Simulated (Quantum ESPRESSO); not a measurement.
# BaF2 (Frankdicksonite): phonons by level of theory, part 5 of 7

Aim: how far do the phonons of BaF2 (Frankdicksonite) hang on the functional and the potentials?

Quantum ESPRESSO 7.5; DFT LDA, scalar-relativistic, plane waves, PseudoDojo norm-conserving pseudopotentials.

So far, mean static dielectric tensor (ions relaxed, fixed cell): step 6 (modes with the sum rule) 7.43; step 11 (PBE PseudoDojo norm-conserving, cell volume +10.2 %) 8.75; step 18 (PBE D3(BJ) GBRV ultrasoft, cell volume +8.8 %, cutoff 45 Ry) 8.30.

**20. Check by a frozen phonon, PBE+D3(BJ), GBRV ultrasoft**

Level of this step: DFT PBE+D3(BJ), scalar-relativistic, plane waves, GBRV ultrasoft pseudopotentials (Quantum ESPRESSO).

The atoms are moved along one mode, by 0.015 Å at most in any Cartesian component, and the restoring forces give its frequency without the response code: a check of the response kernel of this functional.

frozen.in

```
 &control
    calculation='scf',
    prefix='x',
    outdir='./tmp',
    pseudo_dir='./pseudo',
    tprnfor=.true.,
 /
 &system
    ibrav=0,
    nat=3,
    ntyp=2,
    ecutwfc=45.0,
    ecutrho=270.0,
    occupations='fixed',
    nbnd=14,
    vdw_corr='grimme-d3',
    dftd3_version=4,
    dftd3_threebody=.false.,
 /
 &electrons
    conv_thr=1.0d-11,
    mixing_beta=0.7,
    electron_maxstep=100,
 /
ATOMIC_SPECIES
 Ba    137.3270  Ba.upf
 F      18.9984  F.upf
CELL_PARAMETERS angstrom
    -3.116018242    0.000000000    3.116018242
     0.000000000    3.116018242    3.116018242
    -3.116018242    3.116018242    0.000000000
ATOMIC_POSITIONS crystal
 Ba     0.001201733  -0.001113758   0.000130360
 F      0.745656823   0.754025255   0.749529342
 F      0.245656823   0.254025255   0.249529342
K_POINTS automatic
 8 8 8 0 0 0
```

Command:

```sh
$ OMP_NUM_THREADS=1 mpirun -n 4 pw.x -nk 4 -in frozen.in > frozen.out
```

Log:

```text
[banners, grids, parts of the stress and lines that vanish by symmetry left out]
[banner, memory and clock lines left out]
Program PWSCF v.7.5

[...]
kinetic-energy cutoff     =      45.0000  Ry
     charge density cutoff     =     270.0000  Ry
     scf convergence threshold =      1.0E-11
[...]
Exchange-correlation=  SLA  PW   PBX  PBC
                           (   1   4   3   4   0   0   0)
[...]
number of k points=   260
[...]
End of self-consistent calculation
[...]
highest occupied, lowest unoccupied level (ev):     3.0583    9.7961
!    total energy              =    -168.08112334 Ry
[...]
convergence has been achieved in  14 iterations
[...]
atom    1 type  1   force =     0.00252075    0.00186237   -0.00016670
     atom    2 type  2   force =    -0.00126482   -0.00093720    0.00015056
     atom    3 type  2   force =    -0.00125593   -0.00092517    0.00001613
     Total force =     0.003845     Total SCF correction =     0.000000

     XML data file, charge density, pseudopotentials, collected wavefunctions
```

Wall time 48 s (4 MPI ranks of Arm Neoverse V1, shared host); 3.2 min of CPU time.

Numbers from this step:

| Quantity | Value |
| --- | --- |
| gap on the k-mesh | 6.738 eV |
| frequency from the forces | 175.9 cm⁻¹ |
| frequency from linear response | 175.7 cm⁻¹ |

The forces give 175.9 cm⁻¹ against 175.7 cm⁻¹ from linear response after the sum rule.

**21. Relaxing the cell and atoms, Wu-Cohen GGA, GBRV ultrasoft**

The potential files stay those of the level before; they were made for another functional, which input_dft overrides.

This step: DFT Wu-Cohen GGA, scalar-relativistic, plane waves, GBRV ultrasoft pseudopotentials (Quantum ESPRESSO 7.5).

relax.in

```
 &control
    calculation='vc-relax',
    prefix='x',
    outdir='./tmp',
    pseudo_dir='./pseudo',
    tprnfor=.true.,
    tstress=.true.,
    forc_conv_thr=2.0d-05,
    etot_conv_thr=1.0d-07,
    nstep=40,
 /
 &system
    ibrav=0,
    nat=3,
    ntyp=2,
    ecutwfc=54,
    ecutrho=324.0,
    input_dft='wc',
    occupations='fixed',
    nbnd=14,
 /
 &electrons
    conv_thr=1.0d-11,
    mixing_beta=0.7,
    electron_maxstep=100,
 /
 &ions
 /
 &cell
    press_conv_thr=0.2,
 /
ATOMIC_SPECIES
 Ba    137.3270  Ba.upf
 F      18.9984  F.upf
CELL_PARAMETERS angstrom
    -3.029967808    0.000000000    3.029967808
     0.000000000    3.029967808    3.029967808
    -3.029967808    3.029967808    0.000000000
ATOMIC_POSITIONS crystal
 Ba     0.000000000   0.000000000   0.000000000
 F      0.750000000   0.750000000   0.750000000
 F      0.250000000   0.250000000   0.250000000
K_POINTS automatic
 8 8 8 0 0 0
```

Command:

```sh
$ OMP_NUM_THREADS=1 mpirun -n 4 pw.x -nk 4 -in relax.in > relax.out
```

Log:

```text
[banners, grids, parts of the stress and lines that vanish by symmetry left out]
[banner, memory and clock lines left out]
Program PWSCF v.7.5

[...]
Exchange-correlation= WC
                           (   1   4  11   4   0   0   0)
[...]
kinetic-energy cutoff     =      54.0000  Ry
     charge density cutoff     =     324.0000  Ry
     scf convergence threshold =      1.0E-11
[...]
energy convergence thresh.=      1.0E-07
     force convergence thresh. =      2.0E-05
     press convergence thresh. =      2.0E-01
     Exchange-correlation= WC
                           (   1   4  11   4   0   0   0)
[...]
48 Sym. Ops., with inversion, found
[...]
number of k points=    29
[...]
End of self-consistent calculation
[...]
highest occupied, lowest unoccupied level (ev):     3.7597   10.8457
!    total energy              =    -167.78461945 Ry
[...]
charge density cutoff     =     324.0000  Ry
     scf convergence threshold =      1.0E-13
[...]
press convergence thresh. =      2.0E-01
     Exchange-correlation= WC
                           (   1   4  11   4   0   0   0)
[...]
48 Sym. Ops., with inversion, found
[...]
number of k points=    29
[...]
End of self-consistent calculation
[...]
highest occupied, lowest unoccupied level (ev):     3.2173   10.0893
!    total energy              =    -167.78724444 Ry
[...]
convergence has been achieved in  17 iterations
[...]
atom    1 type  1   force =     0.00000000    0.00000000   -0.00000000
     atom    2 type  2   force =    -0.00000000   -0.00000000    0.00000000
     atom    3 type  2   force =     0.00000000    0.00000000    0.00000000
     Total force =     0.000000     Total SCF correction =     0.000000
[...]
total   stress  (Ry/bohr**3)                   (kbar)     P=       -0.02
[...]
XML data file, charge density, pseudopotentials, collected wavefunctions
```

The job ended after 60 s (4 MPI ranks; 4 min of CPU time).

Step by step:

```tsv
step	energy less that of the first step (eV)	largest force (eV/Å)	pressure (GPa)	volume (Å³)
1	0.0000	0.0000	3.82	55.63
2	-0.0209	0.0000	2.34	56.72
3	-0.0330	0.0000	0.88	57.94
4	-0.0352	0.0000	0.06	58.70
5	-0.0352	0.0000	0.00	58.75
6	-0.0352	0.0000	0.00	58.75
7	-0.0357	0.0000	0.00	58.75
```

```tsv
conventional cell, symmetrised	before	after	change
a (Å)	6.060	6.171	+1.8 %
b (Å)	6.060	6.171	+1.8 %
c (Å)	6.060	6.171	+1.8 %
volume (Å³/atom)	18.54	19.58	+5.6 %
```

The relaxed structure:

```xyz
3
Lattice="-3.0856 0.0000 3.0856 0.0000 3.0856 3.0856 -3.0856 3.0856 0.0000" Properties=species:S:1:pos:R:3 pbc="T T T"
Ba    0.0000    0.0000    0.0000
F    -4.6283    4.6283    4.6283
F    -1.5428    1.5428    1.5428
```

Numbers from this step:

| Property | Result |
| --- | --- |
| volume per atom | 19.58 Å³ |
| pressure | -0.002 GPa |
| gap on the k-mesh | 6.872 eV |

The volume changes by +5.6 % from the cell with which this run began.

**22. Self-consistent run for the response, Wu-Cohen GGA, GBRV ultrasoft**

scf.in

```
 &control
    calculation='scf',
    prefix='x',
    outdir='./tmp',
    pseudo_dir='./pseudo',
    tprnfor=.true.,
    tstress=.true.,
 /
 &system
    ibrav=0,
    nat=3,
    ntyp=2,
    ecutwfc=45.0,
    ecutrho=270.0,
    input_dft='wc',
    occupations='fixed',
    nbnd=14,
 /
 &electrons
    conv_thr=1.0d-12,
    mixing_beta=0.7,
    electron_maxstep=100,
 /
ATOMIC_SPECIES
 Ba    137.3270  Ba.upf
 F      18.9984  F.upf
CELL_PARAMETERS angstrom
    -3.085556055    0.000000000    3.085556055
     0.000000000    3.085556055    3.085556055
    -3.085556055    3.085556055    0.000000000
ATOMIC_POSITIONS crystal
 Ba     0.000000000   0.000000000   0.000000000
 F      0.750000000   0.750000000   0.750000000
 F      0.250000000   0.250000000   0.250000000
K_POINTS automatic
 8 8 8 0 0 0
```

Command:

```sh
$ OMP_NUM_THREADS=1 mpirun -n 4 pw.x -nk 4 -in scf.in > scf.out
```

Log:

```text
[banners, grids, parts of the stress and lines that vanish by symmetry left out]
[banner, memory and clock lines left out]
Program PWSCF v.7.5

[...]
Exchange-correlation= WC
                           (   1   4  11   4   0   0   0)
[...]
kinetic-energy cutoff     =      45.0000  Ry
     charge density cutoff     =     270.0000  Ry
     scf convergence threshold =      1.0E-12
[...]
Exchange-correlation= WC
                           (   1   4  11   4   0   0   0)
[...]
48 Sym. Ops., with inversion, found
[...]
number of k points=    29
[...]
End of self-consistent calculation
[...]
highest occupied, lowest unoccupied level (ev):     3.2174   10.0892
!    total energy              =    -167.78709815 Ry
[...]
convergence has been achieved in  18 iterations
[...]
atom    1 type  1   force =    -0.00000000   -0.00000000   -0.00000000
     atom    2 type  2   force =    -0.00000000   -0.00000000    0.00000000
     atom    3 type  2   force =     0.00000000    0.00000000    0.00000000
     Total force =     0.000000     Total SCF correction =     0.000000
[...]
total   stress  (Ry/bohr**3)                   (kbar)     P=       -0.08
[...]
XML data file, charge density, pseudopotentials, collected wavefunctions
```

It took 12 s on 4 MPI ranks.

Numbers from this step:

| Quantity | Value |
| --- | --- |
| pressure | -0.008 GPa |

**23. Zone-centre response, Wu-Cohen GGA, GBRV ultrasoft**

It starts from a fresh copy of the ground state of step 22.

ph.in

```
phonons
 &inputph
    prefix='x',
    outdir='./tmp',
    fildyn='g.dyn',
    tr2_ph=1.0d-18,
    epsil=.true.,
 /
0.000000000000 0.000000000000 0.000000000000
```

Command:

```sh
$ OMP_NUM_THREADS=1 mpirun -n 4 ph.x -nk 4 -in ph.in > ph.out
```

Log:

```text
[banners, grids, parts of the stress and lines that vanish by symmetry left out]
[banner, memory and clock lines left out]
Program PHONON v.7.5

[...]
Exchange-correlation= WC
                           (   1   4  11   4   0   0   0)
[...]
kinetic-energy cut-off    =      45.0000  Ry
     charge density cut-off    =     270.0000  Ry
     convergence threshold     =      1.0E-18
[...]
Exchange-correlation= WC
                           (   1   4  11   4   0   0   0)
[...]
q = (   0.0000000   0.0000000   0.0000000 )
     49 Sym.Ops. (with q -> -q+G )
     G cutoff =  465.0489  (  29627 G-vectors)     FFT grid: ( 45, 45, 45)
     G cutoff =  310.0326  (  16361 G-vectors)  smooth grid: ( 36, 36, 36)
     number of k points=    29
[...]
Mode symmetry, O_h (m-3m)  point group:
[...]
Dielectric constant
[...]
End of electric fields calculation
          Dielectric constant in cartesian axis
[...]
Effective charges Sum: Mean:        0.00054
[...]
Effective charges (d Force / dE) in cartesian axis with asr applied:
           atom    1  Ba    Mean Z*:        2.61397
[...]
atom    2  F     Mean Z*:       -1.30699
[...]
atom    3  F     Mean Z*:       -1.30699
[...]
q = (    0.000000000   0.000000000   0.000000000 )
[...]
freq (    1) =      -0.038432 [THz] =      -1.281949 [cm-1]
     freq (    2) =      -0.038432 [THz] =      -1.281949 [cm-1]
     freq (    3) =      -0.038432 [THz] =      -1.281949 [cm-1]
     freq (    4) =       5.480794 [THz] =     182.819619 [cm-1]
     freq (    5) =       5.480794 [THz] =     182.819619 [cm-1]
     freq (    6) =       5.480794 [THz] =     182.819619 [cm-1]
     freq (    7) =       7.266271 [THz] =     242.376719 [cm-1]
     freq (    8) =       7.266271 [THz] =     242.376719 [cm-1]
     freq (    9) =       7.266271 [THz] =     242.376719 [cm-1]
[...]
Mode symmetry, O_h (m-3m)  point group:
     freq (   1-   3) =         -1.3  [cm-1]   --> T_1u G_15  G_4- I
     freq (   4-   6) =        182.8  [cm-1]   --> T_1u G_15  G_4- I
     freq (   7-   9) =        242.4  [cm-1]   --> T_2g G_25' G_5+ R
```

The job ended after 2.7 min (4 MPI ranks).

Read from the output:

- miss of the charge sum rule: 5.50e-4 e
- largest acoustic frequency at the zone centre before the sum rule: -1.28 cm⁻¹
- highest optical zone-centre mode (no LO-TO term): 242.4 cm⁻¹
- lowest optical zone-centre mode: 182.8 cm⁻¹
- mean high-frequency dielectric constant: 2.400
- largest Born charge in size (third of the trace): 2.614 e

Born charge (rows field, columns displacement), before the sum rule (e), principal values of the symmetric part by kind of site:

```tsv
atom	atoms with these values	low	middle	high	mean
Ba1	1	2.61	2.61	2.61	2.61
F2	2	-1.31	-1.31	-1.31	-1.31
```

In full for F2:

```
-1.31  0.00  0.00
 0.00 -1.31  0.00
 0.00  0.00 -1.31
```

The acoustic modes at Γ come out as far as 1.3 cm⁻¹ from zero, where they should vanish, a small numerical error; the Born charges miss their sum rule by 5.5e-4 e, which is good.

**24. Modes with the sum rule, Wu-Cohen GGA, GBRV ultrasoft**

dynmat.in

```
 &input
    fildyn='g.dyn',
    asr='simple',
    fileig='dynmat.eig',
    lperm=.true.,
 /
```

Command:

```sh
$ dynmat.x -in dynmat.in > dynmat.out
```

Log:

```text
[banners, grids, parts of the stress and lines that vanish by symmetry left out]
[banner, memory and clock lines left out]
Program DYNMAT v.7.5

     Reading Dynamical Matrix from file g.dyn
     ...Force constants read
     ...epsilon and Z* read
     A direction for q was not specified:TO-LO splitting will be absent

     Polarizability (A^3 units)
     multiply by 0.681801 for Clausius-Mossotti correction
         6.546108    0.000000    0.000000
         0.000000    6.546108   -0.000000
[...]
IR activities are in (D/A)^2/amu units

# mode   [cm-1]    [THz]      IR
    1      0.00    0.0000    0.0000
    2      0.00    0.0000    0.0000
[...]
8    242.38    7.2664    0.0000
    9    242.38    7.2664    0.0000

Electronic dielectric permittivity tensor (relative, adimensional)
[...]
... with zone-center polar mode contributions
[...]
-0.000000    8.152643   -0.000000
         0.000000   -0.000000    8.152643

[end of the log left out, with the tail of the file of modes that dynmat.x writes under the same name]
```

Run time: 0.47 s. Hardware: 1 thread.

Numbers from this step:

```
mean static dielectric constant : 8.153
```

Unit eigenvectors of the mass-weighted matrix after the sum rule; no LO-TO term. Modes at Γ, with each element's share of the kinetic energy:

```tsv
mode	frequency (cm⁻¹)	symmetry	Ba %	F %
1	0.0	acoustic	78	22
2	0.0	acoustic	78	22
3	0.0	acoustic	78	22
4	182.8	T1u	22	78
5	182.8	T1u	22	78
6	182.8	T1u	22	78
7	242.4	T2g	0	100
8	242.4	T2g	0	100
9	242.4	T2g	0	100
```

With Wu-Cohen GGA and GBRV ultrasoft the highest optical mode lies at 242 cm⁻¹, -6.3 % from the first level, in a cell 5.6 % larger.

**25. Check by a frozen phonon, Wu-Cohen GGA, GBRV ultrasoft**

The atoms are moved along one mode, by 0.015 Å at most in any Cartesian component, and the restoring forces give its frequency without the response code: a check of the response kernel of this functional.

frozen.in

```
 &control
    calculation='scf',
    prefix='x',
    outdir='./tmp',
    pseudo_dir='./pseudo',
    tprnfor=.true.,
 /
 &system
    ibrav=0,
    nat=3,
    ntyp=2,
    ecutwfc=45.0,
    ecutrho=270.0,
    input_dft='wc',
    occupations='fixed',
    nbnd=14,
 /
 &electrons
    conv_thr=1.0d-11,
    mixing_beta=0.7,
    electron_maxstep=100,
 /
ATOMIC_SPECIES
 Ba    137.3270  Ba.upf
 F      18.9984  F.upf
CELL_PARAMETERS angstrom
    -3.085556055    0.000000000    3.085556055
     0.000000000    3.085556055    3.085556055
    -3.085556055    3.085556055    0.000000000
ATOMIC_POSITIONS crystal
 Ba     0.000000000   0.000000000   0.000000000
 F      0.745566247   0.754433753   0.749572393
 F      0.254433753   0.245566247   0.250427607
K_POINTS automatic
 8 8 8 0 0 0
```

Command:

```sh
$ OMP_NUM_THREADS=1 mpirun -n 4 pw.x -nk 4 -in frozen.in > frozen.out
```

Log:

```text
[banners, grids, parts of the stress and lines that vanish by symmetry left out]
[banner, memory and clock lines left out]
Program PWSCF v.7.5

[...]
Exchange-correlation= WC
                           (   1   4  11   4   0   0   0)
[...]
kinetic-energy cutoff     =      45.0000  Ry
     charge density cutoff     =     270.0000  Ry
     scf convergence threshold =      1.0E-11
[...]
Exchange-correlation= WC
                           (   1   4  11   4   0   0   0)
[...]
2 Sym. Ops., with inversion, found
[...]
number of k points=   260
[...]
End of self-consistent calculation
[...]
highest occupied, lowest unoccupied level (ev):     3.2187   10.0880
!    total energy              =    -167.78698414 Ry
[...]
convergence has been achieved in  15 iterations
[...]
atom    1 type  1   force =     0.00000000    0.00000000    0.00000000
     atom    2 type  2   force =    -0.00239613   -0.00197439    0.00006711
     atom    3 type  2   force =     0.00239613    0.00197439   -0.00006711
     Total force =     0.004392     Total SCF correction =     0.000000

     XML data file, charge density, pseudopotentials, collected wavefunctions
```

Elapsed: 56 s, on 4 MPI ranks; 3.7 min of CPU time.

Numbers from this step:

```
gap on the k-mesh              : 6.869 eV
frequency from the forces      : 242.5 cm⁻¹
frequency from linear response : 242.4 cm⁻¹
```

The forces give 242.5 cm⁻¹ against 242.4 cm⁻¹ from linear response after the sum rule.

**26. A frozen mode, Wu-Cohen GGA, GBRV ultrasoft**

The atoms are moved along one mode, by 0.015 Å at most in any Cartesian component, and the restoring forces give its frequency without the response code: a check of the response kernel of this functional.

Edit frozen.in of step 25 so:

```diff
@@ -30,5 +30,5 @@
 ATOMIC_POSITIONS crystal
- Ba     0.000000000   0.000000000   0.000000000
- F      0.745566247   0.754433753   0.749572393
- F      0.254433753   0.245566247   0.250427607
+ Ba     0.000009254  -0.000298338   0.001335859
+ F      0.749966662   0.751078257   0.745171977
+ F      0.249966662   0.251078257   0.245171977
 K_POINTS automatic
```

Log:

```text
[banners, grids, parts of the stress and lines that vanish by symmetry left out]
[banner, memory and clock lines left out]
Program PWSCF v.7.5

[...]
Exchange-correlation= WC
                           (   1   4  11   4   0   0   0)
[...]
kinetic-energy cutoff     =      45.0000  Ry
     charge density cutoff     =     270.0000  Ry
     scf convergence threshold =      1.0E-11
[...]
Exchange-correlation= WC
                           (   1   4  11   4   0   0   0)
[...]
number of k points=   260
[...]
End of self-consistent calculation
[...]
highest occupied, lowest unoccupied level (ev):     3.2171   10.0888
!    total energy              =    -167.78701716 Ry
[...]
convergence has been achieved in  15 iterations
[...]
atom    1 type  1   force =     0.00272847   -0.00210576    0.00058723
     atom    2 type  2   force =    -0.00138102    0.00107464   -0.00037169
     atom    3 type  2   force =    -0.00134744    0.00103112   -0.00021555
     Total force =     0.004284     Total SCF correction =     0.000000

     XML data file, charge density, pseudopotentials, collected wavefunctions
```

The job ended after 52 s (4 MPI ranks).

This step gave:

```yaml
gap_on_the_k_mesh: 6.872 eV
frequency_from_the_forces: 183 cm⁻¹
frequency_from_linear_response: 182.8 cm⁻¹
```

The forces give 183.0 cm⁻¹ against 182.8 cm⁻¹ from linear response after the sum rule.

(Continued in part 6 of 7.)

[Host names and launcher messages were left out of these logs when they were recorded.]

[Logs are printed without paths, hosts, clocks, repeated set-up lines and the standing remarks that a program may print on its own settings, such as how far it seeks lower states.]

[Hosts, paths, dates, database ids (printed as entryN), source tags and the programs' standing remarks are cut or masked in the printed files.]
